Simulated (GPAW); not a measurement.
# PtS2: what the settings do to the optical spectrum, part 2 of 2

Settings are changed, step by step, from a base run on PtS2.

GPAW 26.7.0; DFT, PBE, plane-wave PAW (GPAW data sets), scalar-relativistic, RPA, optical limit.

So far, electronic dielectric constant ε∞, mean over x, y and z (by symmetry where fewer were run): step 4 (dielectric function, RPA) 14.1.

### Step 8. Bootstrap kernel with scissors of 1 eV

The bootstrap kernel takes its long-range strength from the dielectric function itself, with no typed parameter.

This step: DFT, PBE, plane-wave PAW (GPAW data sets), scalar-relativistic, linear-response TDDFT with the bootstrap kernel, optical limit (GPAW 26.7.0).

The input, df.py:

```python
from gpaw.response.df import DielectricFunction

df = DielectricFunction('full.gpw', frequencies={'type': 'nonlinear', 'domega0': 0.03, 'omega2': 8},
                        ecut=50,
                        eta=0.2,
                        nbands=42,
                        eshift=1,
                        txt='df.txt')
for direction in ['x']:
    df.get_dielectric_function(xc='Bootstrap', direction=direction, filename=f'df_{direction}.csv')
```

Launch:

```
$ OMP_NUM_THREADS=1 python df.py
```

Numbers of over 12 decimals in the logs are rounded to 6 here.

The log of the run:

```text
Using integrator: PointIntegrator
NonLinearFrequencyDescriptor(from 0.000 to 86.247 eV, 527 points)
Nonperiodic BCs:  [False False False]
Using integrator: PointIntegrator
NonLinearFrequencyDescriptor(from 0.000 to 86.247 eV, 527 points)
Nonperiodic BCs:  [False False False]

Calculating chi0 body with:
    Ground state adapter containing:
    Number of spins: 1
    Number of kpoints: 3888
    Number of irreducible kpoints: 394
    Number of completely occupied states: 14
    Number of partially occupied states: 14

    Linear response parametrization:
    q_c: [0.0, 0.0, 0.0]
[...]
Calculating chi0 optical extensions with:
    Ground state adapter containing:
    Number of spins: 1
    Number of kpoints: 3888
    Number of irreducible kpoints: 394
    Number of completely occupied states: 14
    Number of partially occupied states: 14

    Linear response parametrization:
    Number of frequency points: 527
    Planewave cutoff: 50.0
    Number of bands: 42
    Number of planewaves: 41
    Broadening (eta): 0.2
Integrating chi0 head and wings.

Symmetries of q_c:
    Direct symmetries (Uq -> q): 12
    Indirect symmetries (TUq -> q): 0
In total 12 allowed symmetries.

394 groups of equivalent kpoints. 89.866255% reduction.

Integral kind: spectral function wings
```

Elapsed: 73 s, on 1 thread of Arm Neoverse V1, shared host; peak memory 0.32 GiB.

Read-outs, printed or worked out from the files:

```
electronic dielectric constant ε∞ along x : 13.52
main peak of Im epsilon, first axis       : 3.278 eV
```

The runs together. Table of Im ε by photon energy; read off at these points:

```csv
photon energy (eV),base run,bootstrap kernel with scissors of 1 eV
0.00,0,0
0.50,0.632,0.200
1.00,2.45,0.480
1.50,9.92,1.05
2.00,15.5,3.25
2.43,17.4,10.7
2.50,17.4,12.9
3.00,15.3,18.3
3.26,14.5,19.5
3.50,13.7,18.9
4.00,9.92,15.7
4.50,6.81,13.6
5.00,4.73,9.65
5.50,4.36,6.64
6.00,4.63,4.68
6.50,4.89,4.40
7.00,6.05,4.68
7.50,6.65,4.99
7.91,6.87,5.93
8.00,6.84,6.16
8.50,5.88,6.68
9.00,4.08,6.74
9.50,2.73,5.69
10.00,2.23,3.93
10.50,2.38,2.66
11.00,2.48,2.20
11.50,2.59,2.36
12.00,2.88,2.46
12.50,3.05,2.57
13.00,2.73,2.86
13.50,2.33,3.02
14.00,2.02,2.69
14.50,1.69,2.29
15.00,1.49,1.99
15.50,1.37,1.67
16.00,1.22,1.47
16.50,1.15,1.36
17.00,1.08,1.20
17.50,0.954,1.14
18.00,0.830,1.08
18.50,0.759,0.950
19.00,0.694,0.827
19.50,0.656,0.757
```

ε∞ along x goes from 16.6 to 13.5, at about the same cost with the bands' step included (this step alone took 73 s, against 68 s). Kernel and scissors change together here, so their effects are mixed. The two runs hold different numbers of directions, so their times don't compare closely.

### Step 9. ALDA kernel

ALDA on top of RPA lets exchange and correlation respond too.

This step: DFT, PBE, plane-wave PAW (GPAW data sets), scalar-relativistic, linear-response TDDFT with the ALDA kernel, optical limit (GPAW 26.7.0).

The input, df.py:

```python
from gpaw.response.df import DielectricFunction

df = DielectricFunction('full.gpw', frequencies={'type': 'nonlinear', 'domega0': 0.03, 'omega2': 8},
                        ecut=50,
                        eta=0.2,
                        nbands=42,
                        txt='df.txt')
for direction in ['x']:
    df.get_dielectric_function(xc='ALDA', direction=direction, filename=f'df_{direction}.csv')
```

Launch:

```
$ OMP_NUM_THREADS=1 python df.py
```

The log of the run:

```text
Using integrator: PointIntegrator
NonLinearFrequencyDescriptor(from 0.000 to 86.247 eV, 527 points)
Nonperiodic BCs:  [False False False]
Using integrator: PointIntegrator
NonLinearFrequencyDescriptor(from 0.000 to 86.247 eV, 527 points)
Nonperiodic BCs:  [False False False]

Calculating chi0 body with:
    Ground state adapter containing:
    Number of spins: 1
    Number of kpoints: 3888
    Number of irreducible kpoints: 394
    Number of completely occupied states: 14
    Number of partially occupied states: 14

    Linear response parametrization:
    q_c: [0.0, 0.0, 0.0]
[...]
Calculating chi0 optical extensions with:
    Ground state adapter containing:
    Number of spins: 1
    Number of kpoints: 3888
    Number of irreducible kpoints: 394
    Number of completely occupied states: 14
    Number of partially occupied states: 14

    Linear response parametrization:
    Number of frequency points: 527
    Planewave cutoff: 50.0
    Number of bands: 42
    Number of planewaves: 41
    Broadening (eta): 0.2
Integrating chi0 head and wings.

Symmetries of q_c:
    Direct symmetries (Uq -> q): 12
    Indirect symmetries (TUq -> q): 0
In total 12 allowed symmetries.

394 groups of equivalent kpoints. 89.866255% reduction.

Integral kind: spectral function wings
```

Wall time 75 s (1 thread); peak memory 0.69 GiB.

Read-outs, printed or worked out from the files:

```
electronic dielectric constant ε∞ along x : 17.63
```

The runs together. Im ε against photon energy; read off at these points:

| photon energy (eV) | base run | ALDA kernel |
| --- | --- | --- |
| 0.00 | 0 | 0 |
| 0.50 | 0.632 | 0.695 |
| 1.00 | 2.45 | 2.69 |
| 1.50 | 9.92 | 11.0 |
| 2.00 | 15.5 | 17.4 |
| 2.36 | 17.4 | 19.2 |
| 2.43 | 17.4 | 19.2 |
| 2.50 | 17.4 | 19.0 |
| 3.00 | 15.3 | 16.4 |
| 3.50 | 13.7 | 14.1 |
| 4.00 | 9.92 | 9.84 |
| 4.50 | 6.81 | 6.70 |
| 5.00 | 4.73 | 4.70 |
| 5.50 | 4.36 | 4.43 |
| 6.00 | 4.63 | 4.70 |
| 6.50 | 4.89 | 5.01 |
| 7.00 | 6.05 | 6.17 |
| 7.50 | 6.65 | 6.69 |
| 7.91 | 6.87 | 6.73 |
| 8.00 | 6.84 | 6.67 |
| 8.50 | 5.88 | 5.64 |
| 9.00 | 4.08 | 3.95 |
| 9.50 | 2.73 | 2.69 |
| 10.00 | 2.23 | 2.25 |
| 10.50 | 2.38 | 2.47 |
| 11.00 | 2.48 | 2.58 |
| 11.50 | 2.59 | 2.71 |
| 12.00 | 2.88 | 3.02 |
| 12.50 | 3.05 | 3.16 |
| 13.00 | 2.73 | 2.78 |
| 13.50 | 2.33 | 2.36 |
| 14.00 | 2.02 | 2.05 |
| 14.50 | 1.69 | 1.73 |
| 15.00 | 1.49 | 1.55 |
| 15.50 | 1.37 | 1.46 |
| 16.00 | 1.22 | 1.30 |
| 16.50 | 1.15 | 1.21 |
| 17.00 | 1.08 | 1.10 |
| 17.50 | 0.954 | 0.953 |
| 18.00 | 0.830 | 0.828 |
| 18.50 | 0.759 | 0.768 |
| 19.00 | 0.694 | 0.699 |
| 19.50 | 0.656 | 0.659 |

ε∞ along x goes from 16.6 to 17.6, at about the same cost with the bands' step included (this step alone took 75 s, against 68 s). The two runs hold different numbers of directions, so their times don't compare closely.

### Step 10. Cost and result

Missteps, static runs and runs along another axis are left out of this table.

Times include the step that made the bands; memory is that of the last step alone.

Times are for 1 thread of Arm Neoverse V1, shared host. The series side by side:

```csv
no.,run,electronic dielectric constant ε∞ along x,time,memory (GiB)
1,"dielectric function, RPA",16.59,9 min,0.32
2,"broadening, 0.02 eV",16.70,9 min,0.32
3,bootstrap kernel with scissors of 1 eV,13.52,9.1 min,0.32
4,ALDA kernel,17.63,9.1 min,0.69
```

### Step 11. Results

```
electronic dielectric constant ε∞, mean over x, y and z (by symmetry where fewer were run) (RPA) : 14.1
```

ε∞, missteps apart, moves most in “bootstrap kernel with scissors of 1 eV, E ∥ x” (-18 %), “ALDA kernel, E ∥ x” (+6 %) and “local-field cutoff, 20 eV, E ∥ z” (+2 %). It changes by under 1 % in “broadening, 0.02 eV, E ∥ x”. On the mesh the gap is 0.70 eV and the least direct gap 0.95 eV, so on this mesh the band edges lie at different points. Across the runs of step 10 the electronic dielectric constant ε∞ along x runs from 13.5 (bootstrap kernel with scissors of 1 eV) to 17.6 (ALDA kernel). In the base spectrum excitons and phonon-assisted transitions are missing; PBE gaps are as a rule too small, which pulls the onset down and ε∞ up. Long-range and bootstrap kernels model the attraction of electron and hole only roughly. Spin-orbit coupling is left out although heavy atoms are present. In this version of GPAW the matrix elements of the optical limit are incomplete, which can lower ε − 1 by up to a tenth where first-row anions or d states rule, and shift it by more in d metals. In the base run the sum runs over mesh points 0.11 Å⁻¹ apart with no interpolation, so peaks are partly noise of the mesh; over so small a direct gap single mesh points weigh heavily, so ε∞, n and their changes from run to run can be far off.

[Machine, clock and banner lines and Python warnings are left out of the logs.]

[Logs are printed without paths, hosts, clocks, repeated set-up lines and the standing remarks that a program may print on its own settings, such as how far it seeks lower states.]

[Hosts, paths, dates, database ids (printed as entryN), source tags and the programs' standing remarks are cut or masked in the printed files.]
